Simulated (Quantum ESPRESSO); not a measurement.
# Magnetic state of CoPS3 from several starts

Does CoPS3 prefer parallel or opposed moments?

Method: LDA with U = 3.5 eV on Co d (ortho-atomic projectors); plane waves with GBRV 1.5 LDA potentials, no spin-orbit coupling, in Quantum ESPRESSO 7.5.

Experimental background.

For CoPS3, monoclinic layered (single crystal, mostly single-domain, 4 K), “The magnetic properties and structure of the quasi-two-dimensional antiferromagnet CoPS3” (2017, arxiv:1706.07989) gives, by single-crystal neutron diffraction (D10): moment (total ordered moment per Co, refined from D10 data) 3.36 ± 0.09 μB [refined total moment including orbital part; model-dependent, the other refinement of the …].

## Step 1: Starting point

The structure is monoclinic, space group C2/m (No. 12). Conventional cell: a = 5.770 Å, b = 9.993 Å, c = 6.860 Å, α = 90.00°, β = 106.34°, γ = 90.00°. Nearest to Co lie 6 S at 2.35 to 2.36 Å. Nearest to P lie 3 S at 2.07 to 2.08 Å and 1 P at 2.16 Å. S has 1 P at 2.07 Å and 2 Co at 2.35 Å nearest. S has 1 P at 2.08 Å and 2 Co at 2.36 Å nearest. Farther neighbours and most contacts between anions are not listed.

The cell comes from Materials Project 2023-11-01, a database of computed structures, and need not be the stable phase.

## Step 2: Start 1: ferro ++

The signs are those of the starting moments on the seeded atoms, the atoms that are given a moment.

Contents of pw.in:

```
&CONTROL
  calculation = 'scf'
  prefix = 'pwscf'
  outdir = './tmp'
  pseudo_dir = './pseudo'
  disk_io = 'nowf'
/
&SYSTEM
  ibrav = 0
  celldm(1) = 8
  nat = 10
  ntyp = 3
  ecutwfc = 40
  ecutrho = 280
  nbnd = 56
  occupations = 'smearing'
  smearing = 'fd'
  degauss = 0.00367493
  nspin = 2
  starting_magnetization(1) = 0.1765
  starting_magnetization(2) = 0
  starting_magnetization(3) = 0
/
&ELECTRONS
  conv_thr = 2d-08
  electron_maxstep = 150
  mixing_beta = 0.3
/
ATOMIC_SPECIES
Co     58.9332 co_lda_v1.2.uspp.F.UPF
P      30.9738 p_lda_v1.5.uspp.F.UPF
S      32.0600 s_lda_v1.4.uspp.F.UPF
CELL_PARAMETERS alat
   0.6815325614355   -1.1802364824711    0.0000000000000
   0.6815325614355    1.1802364824711    0.0000000000000
  -0.4557709969944    0.0000000000000    1.5549306698146
ATOMIC_POSITIONS crystal
Co      0.3332840000    0.6667160000    0.5000000000
Co      0.6667160000    0.3332840000    0.5000000000
P       0.0556550000    0.0556550000    0.6643210000
P       0.9443450000    0.9443450000    0.3356790000
S       0.0727000000    0.4273870000    0.7173930000
S       0.5726130000    0.9273000000    0.2826070000
S       0.2811000000    0.2811000000    0.2818470000
S       0.7189000000    0.7189000000    0.7181530000
S       0.4273870000    0.0727000000    0.7173930000
S       0.9273000000    0.5726130000    0.2826070000
K_POINTS automatic
4 4 4 0 0 0
HUBBARD {ortho-atomic}
U Co-3d 3.5000
```

On the command line:

```
$ OMP_NUM_THREADS=1 mpirun -n 4 pw.x -nk 4 -in pw.in > pw.out
```

What it wrote:

```text
Program PWSCF v.7.5 starts

     Message from routine setup:
     using ibrav=0 with symmetry is DISCOURAGED, use correct ibrav instead

     K-points division:     npool     =       4
     Subspace diagonalization in iterative solution of the eigenvalue problem:

     G-vector sticks info
     --------------------
     sticks:   dense  smooth     PW     G-vecs:    dense   smooth      PW
     Sum        2287    1303    409               101267    43675    7557

     Using Slab Decomposition

     bravais-lattice index     =            0
     lattice parameter (alat)  =       8.0000  a.u.
     unit-cell volume          =    1280.7567 (a.u.)^3
     number of atoms/cell      =           10
     number of atomic types    =            3
     number of electrons       =        80.00
     number of Kohn-Sham states=           56
     kinetic-energy cutoff     =      40.0000  Ry
     charge density cutoff     =     280.0000  Ry
     scf convergence threshold =      2.0E-08
     mixing beta               =       0.3000
     number of iterations used =            8  plain     mixing
     Exchange-correlation=  SLA  PZ   NOGX NOGC
                           (   1   1   0   0   0   0   0)
     Hubbard projectors: ortho-atomic
     Hubbard parameters of DFT+U (Dudarev formulation) in eV:
     U(Co-3d) =  3.5000

     Internal variables: lda_plus_u =T, lda_plus_u_kind = 0

     Internal variables: orbital_resolved =F, hub_pot_fix =F, apply_U = F

     celldm(1)=   8.000000  celldm(2)=   0.000000  celldm(3)=   0.000000
     celldm(4)=   0.000000  celldm(5)=   0.000000  celldm(6)=   0.000000

     crystal axes: (cart. coord. in units of alat)
               a(1) = (   0.681533  -1.180236   0.000000 )
               a(2) = (   0.681533   1.180236   0.000000 )
               a(3) = (  -0.455771   0.000000   1.554931 )

     reciprocal axes: (cart. coord. in units 2 pi/alat)
               b(1) = (  0.733641 -0.423644  0.215040 )
               b(2) = (  0.733641  0.423644  0.215040 )
               b(3) = ( -0.000000  0.000000  0.643115 )

     PseudoPot. # 1 for Co read from file:
     co_lda_v1.2.uspp.F.UPF
     Pseudo is Ultrasoft + core correction, Zval = 17.0
     Generated by new atomic code, or converted to UPF format
     Using radial grid of  863 points,  6 beta functions with:
                l(1) =   0
                l(2) =   0
                l(3) =   1
                l(4) =   1
                l(5) =   2
                l(6) =   2
     Q(r) pseudized with  8 coefficients,  rinner =    1.200   1.200   1.200
                                                       1.200   1.200

     PseudoPot. # 2 for P  read from file:
     p_lda_v1.5.uspp.F.UPF
     Pseudo is Ultrasoft + core correction, Zval =  5.0
     Generated by new atomic code, or converted to UPF format
     Using radial grid of  903 points,  6 beta functions with:
                l(1) =   0
                l(2) =   0
                l(3) =   1
                l(4) =   1
                l(5) =   2
                l(6) =   2
     Q(r) pseudized with  8 coefficients,  rinner =    1.300   1.300   1.300
                                                       1.300   1.300

     PseudoPot. # 3 for S  read from file:
     s_lda_v1.4.uspp.F.UPF
     Pseudo is Ultrasoft + core correction, Zval =  6.0
     Generated by new atomic code, or converted to UPF format
     Using radial grid of  907 points,  6 beta functions with:
                l(1) =   0
                l(2) =   0
                l(3) =   1
                l(4) =   1
                l(5) =   2
                l(6) =   2
     Q(r) pseudized with  8 coefficients,  rinner =    1.300   1.300   1.300
                                                       1.300   1.300

     atomic species   valence    mass     pseudopotential
     Co               17.00    58.93320     Co( 1.00)
     P                 5.00    30.97380     P ( 1.00)
     S                 6.00    32.06000     S ( 1.00)

     Starting magnetic structure
     atomic species   magnetization
     Co              0.176
     P               0.000
     S               0.000

      4 Sym. Ops., with inversion, found

   Cartesian axes

     site n.     atom                  positions (alat units)
         1        Co     tau(   1) = (   0.4536471   0.3935286   0.7774653  )
         2        Co     tau(   2) = (   0.4536471  -0.3935286   0.7774653  )
         3        P      tau(   3) = (  -0.2269169   0.0000000   1.0329731  )
         4        P      tau(   4) = (   1.1342110   0.0000000   0.5219576  )
         5        S      tau(   5) = (   0.0138587   0.4186145   1.1154964  )
         6        S      tau(   6) = (   0.8934355   0.4186145   0.4394343  )
         7        S      tau(   7) = (   0.2546999   0.0000000   0.4382525  )
         8        S      tau(   8) = (   0.6525942   0.0000000   1.1166781  )
         9        S      tau(   9) = (   0.0138587  -0.4186145   1.1154964  )
        10        S      tau(  10) = (   0.8934355  -0.4186145   0.4394343  )

     number of k points=    24  Fermi-Dirac smearing, width (Ry)=  0.0037
                       cart. coord. in units 2pi/alat
        k(    1) = (   0.0000000   0.0000000   0.0000000), wk =   0.0156250
        k(    2) = (   0.0000000   0.0000000   0.1607789), wk =   0.0312500
        k(    3) = (   0.0000000   0.0000000  -0.3215577), wk =   0.0156250
        k(    4) = (   0.1834102   0.1059110   0.0537600), wk =   0.0625000
        k(    5) = (   0.1834102   0.1059110   0.2145388), wk =   0.0625000
        [... 19 further k-points ...]

     Dense  grid:   101267 G-vectors     FFT dimensions: (  60,  60,  72)

     Smooth grid:    43675 G-vectors     FFT dimensions: (  45,  45,  54)

     Check: negative core charge=   -0.000011
     Generating pointlists ...
     new r_m :   0.2290 (alat units)  1.8320 (a.u.) for type    1
     new r_m :   0.2021 (alat units)  1.6167 (a.u.) for type    2
     new r_m :   0.2021 (alat units)  1.6167 (a.u.) for type    3

     Initial potential from superposition of free atoms

     starting charge      77.9995, renormalised to      80.0000

     STARTING HUBBARD OCCUPATIONS:

     =================== HUBBARD OCCUPATIONS ===================
     ------------------------ ATOM    1 ------------------------
     Tr[ns(  1)] (up, down, total) =   5.00000  2.00000  7.00000
     Atomic magnetic moment for atom   1 =   3.00000
     [... lines left out ...]
     ------------------------ ATOM    2 ------------------------
     Tr[ns(  2)] (up, down, total) =   5.00000  2.00000  7.00000
     Atomic magnetic moment for atom   2 =   3.00000
     [... lines left out ...]
     Number of occupied Hubbard levels =   14.0000

     Atomic wfc used for Hubbard projectors are orthogonalized

     Starting wfcs are   58 randomized atomic wfcs

     Self-consistent Calculation

     iteration #  1     ecut=    40.00 Ry     beta= 0.30
     Davidson diagonalization with overlap
     ethr =  1.00E-02,  avg # of iterations =  6.1

     =================== HUBBARD OCCUPATIONS ===================
     ------------------------ ATOM    1 ------------------------
     Tr[ns(  1)] (up, down, total) =   4.77660  1.32016  6.09677
     Atomic magnetic moment for atom   1 =   3.45644
     [... lines left out ...]
     ------------------------ ATOM    2 ------------------------
     Tr[ns(  2)] (up, down, total) =   4.77660  1.32016  6.09677
     Atomic magnetic moment for atom   2 =   3.45644
     [... lines left out ...]
     Number of occupied Hubbard levels =   12.1935

     total energy              =    -770.30384191 Ry
     estimated scf accuracy    <       5.43250650 Ry

     total magnetization       =     7.14 Bohr mag/cell
     absolute magnetization    =     7.53 Bohr mag/cell

     iteration #  2     ecut=    40.00 Ry     beta= 0.30
     Davidson diagonalization with overlap
     ethr =  6.79E-03,  avg # of iterations =  2.1

     total energy              =    -771.13623548 Ry
     estimated scf accuracy    <      14.48169914 Ry

     total magnetization       =     1.39 Bohr mag/cell
     absolute magnetization    =     1.73 Bohr mag/cell

     iteration #  3     ecut=    40.00 Ry     beta= 0.30
     Davidson diagonalization with overlap
     ethr =  6.79E-03,  avg # of iterations =  1.4

     total energy              =    -772.11580990 Ry
     estimated scf accuracy    <       0.24318955 Ry

     total magnetization       =     5.92 Bohr mag/cell
     absolute magnetization    =     6.02 Bohr mag/cell

     [... further iterations left out ...]

     iteration # 15     ecut=    40.00 Ry     beta= 0.30
     Davidson diagonalization with overlap
     ethr =  2.23E-10,  avg # of iterations =  2.1

     total energy              =    -772.22964691 Ry
     estimated scf accuracy    <       0.00000006 Ry

     total magnetization       =     6.00 Bohr mag/cell
     absolute magnetization    =     6.07 Bohr mag/cell

     iteration # 16     ecut=    40.00 Ry     beta= 0.30
     Davidson diagonalization with overlap
     ethr =  7.12E-11,  avg # of iterations =  2.5

     total energy              =    -772.22964695 Ry
     estimated scf accuracy    <       0.00000003 Ry

     total magnetization       =     6.00 Bohr mag/cell
     absolute magnetization    =     6.07 Bohr mag/cell

     iteration # 17     ecut=    40.00 Ry     beta= 0.30
     Davidson diagonalization with overlap
     ethr =  3.81E-11,  avg # of iterations =  1.6

     total energy              =    -772.22964693 Ry
     estimated scf accuracy    <       0.00000003 Ry

     total magnetization       =     6.00 Bohr mag/cell
     absolute magnetization    =     6.07 Bohr mag/cell

     iteration # 18     ecut=    40.00 Ry     beta= 0.30
     Davidson diagonalization with overlap
     ethr =  3.32E-11,  avg # of iterations =  2.3

     Magnetic moment per site  (integrated on atomic sphere of radius R)
     atom   1 (R=0.229)  charge= 15.1884  magn=  2.3120
     atom   2 (R=0.229)  charge= 15.1884  magn=  2.3120
     atom   3 (R=0.202)  charge=  2.1410  magn=  0.0287
     atom   4 (R=0.202)  charge=  2.1410  magn=  0.0287
     atom   5 (R=0.202)  charge=  3.1382  magn=  0.0971
     atom   6 (R=0.202)  charge=  3.1382  magn=  0.0971
     atom   7 (R=0.202)  charge=  3.1369  magn=  0.0968
     atom   8 (R=0.202)  charge=  3.1369  magn=  0.0968
     atom   9 (R=0.202)  charge=  3.1382  magn=  0.0971
     atom  10 (R=0.202)  charge=  3.1382  magn=  0.0971

     End of self-consistent calculation

     =================== HUBBARD OCCUPATIONS ===================
     ------------------------ ATOM    1 ------------------------
     Tr[ns(  1)] (up, down, total) =   4.91834  2.59260  7.51094
     Atomic magnetic moment for atom   1 =   2.32574
     [... lines left out ...]
     ------------------------ ATOM    2 ------------------------
     Tr[ns(  2)] (up, down, total) =   4.91834  2.59260  7.51094
     Atomic magnetic moment for atom   2 =   2.32574
     [... lines left out ...]
     Number of occupied Hubbard levels =   15.0219

     [... lines left out ...]
     the Fermi energy is     7.2451 ev

!    total energy              =    -772.22964705 Ry
     estimated scf accuracy    <       0.00000002 Ry
     smearing contrib. (-TS)   =      -0.00001475 Ry
     internal energy E=F+TS    =    -772.22963230 Ry

     The total energy is F=E-TS. E is the sum of the following terms:
     one-electron contribution =    -714.99811136 Ry
     hartree contribution      =     388.14452000 Ry
     xc contribution           =    -127.23658848 Ry
     ewald contribution        =    -318.31231503 Ry
     Hubbard energy            =       0.17286258 Ry

     total magnetization       =     6.00 Bohr mag/cell
     absolute magnetization    =     6.07 Bohr mag/cell

     convergence has been achieved in  18 iterations

=------------------------------------------------------------------------------=
   JOB DONE.
=------------------------------------------------------------------------------=
```

It took 97 s on 4 MPI ranks of Intel Xeon 6975P-C (Granite Rapids), shared host; peak memory 1.1 GiB.

Spin moment in the atom's sphere by atom:

| atom | spin moment in the atom's sphere (μB) |
| --- | --- |
| Co1 | 2.31 |
| Co2 | 2.31 |
| P3 | 0.03 |
| P4 | 0.03 |
| S5 | 0.10 |
| S6 | 0.10 |
| S7 | 0.10 |
| S8 | 0.10 |
| S9 | 0.10 |
| S10 | 0.10 |

Read from the output:

```yaml
smearing_term_ts: 2.01e-4 eV
magnetization: 6 μB
absolute_magnetization: 6.067 μB
final_state: ferromagnetic
```

Spin density in the ac plane of the conventional cell at fractional y = 0.000, with atoms of P and S within 0.2 Å of it.

Ten even steps from '0' (-0.004 e/Å³) to '9' (0.054 e/Å³), each cell a mean:
```
1111100000001111
1111111000011211
2222111100123322
3443211111125532
3543211112344321
1122211114565310
1112110014799410
1111000002575311
2110000000122111
2111100000000111
2112431000000112
1126995100011111
0027766210112211
1123654211122332
2234322111122454
2245311111112333
1222210001111121
1111100000111111
1111000000000111
```
Columns run along a (5.8 Å), rows up along c (6.9 Å), edges of the conventional cell, whose origin can differ from the input's. Atoms in or near the plane, at fractional coordinates: P at (0.06, 0.66), P at (0.94, 0.34), S at (0.28, 0.28), S at (0.72, 0.72).

Valence density in the ac plane of the conventional cell at fractional y = 0.000, with atoms of P and S within 0.2 Å of it. It is the smooth field of the valence electrons, not physical close to the nuclei.

Ten even steps from '0' (0.0 e/Å³) to '9' (1.3 e/Å³), each cell a mean:
```
0000000000000000
0000000000011100
1110000000245421
2222100002588742
4343100014765865
4533100025676876
5633100025877665
4432000014664345
7521000012221135
6421111111100136
6422343210001246
3545776310001334
3677667310012449
5686766300012423
3467675100012333
1247752000001111
0123210000000000
0000000000000000
0000000000000000
```
Columns run along a (5.8 Å), rows up along c (6.9 Å), edges of the conventional cell, whose origin can differ from the input's. Atoms in or near the plane, at fractional coordinates: P at (0.06, 0.66), P at (0.94, 0.34), S at (0.28, 0.28), S at (0.72, 0.72).

(Continued in part 2 of 3.)

[Logs and program files are shortened in this print: banners, set-up blocks, solver, clock and traceback lines can be left out without a mark of their own.]

[Logs are printed without paths, hosts, clocks, repeated set-up lines and the standing remarks that a program may print on its own settings, such as how far it seeks lower states.]

[Hosts, paths, dates, database ids (printed as entryN), source tags and the programs' standing remarks are cut or masked in the printed files.]

[Where a cell is said to come from a database of computed structures, the database is the Materials Project.]
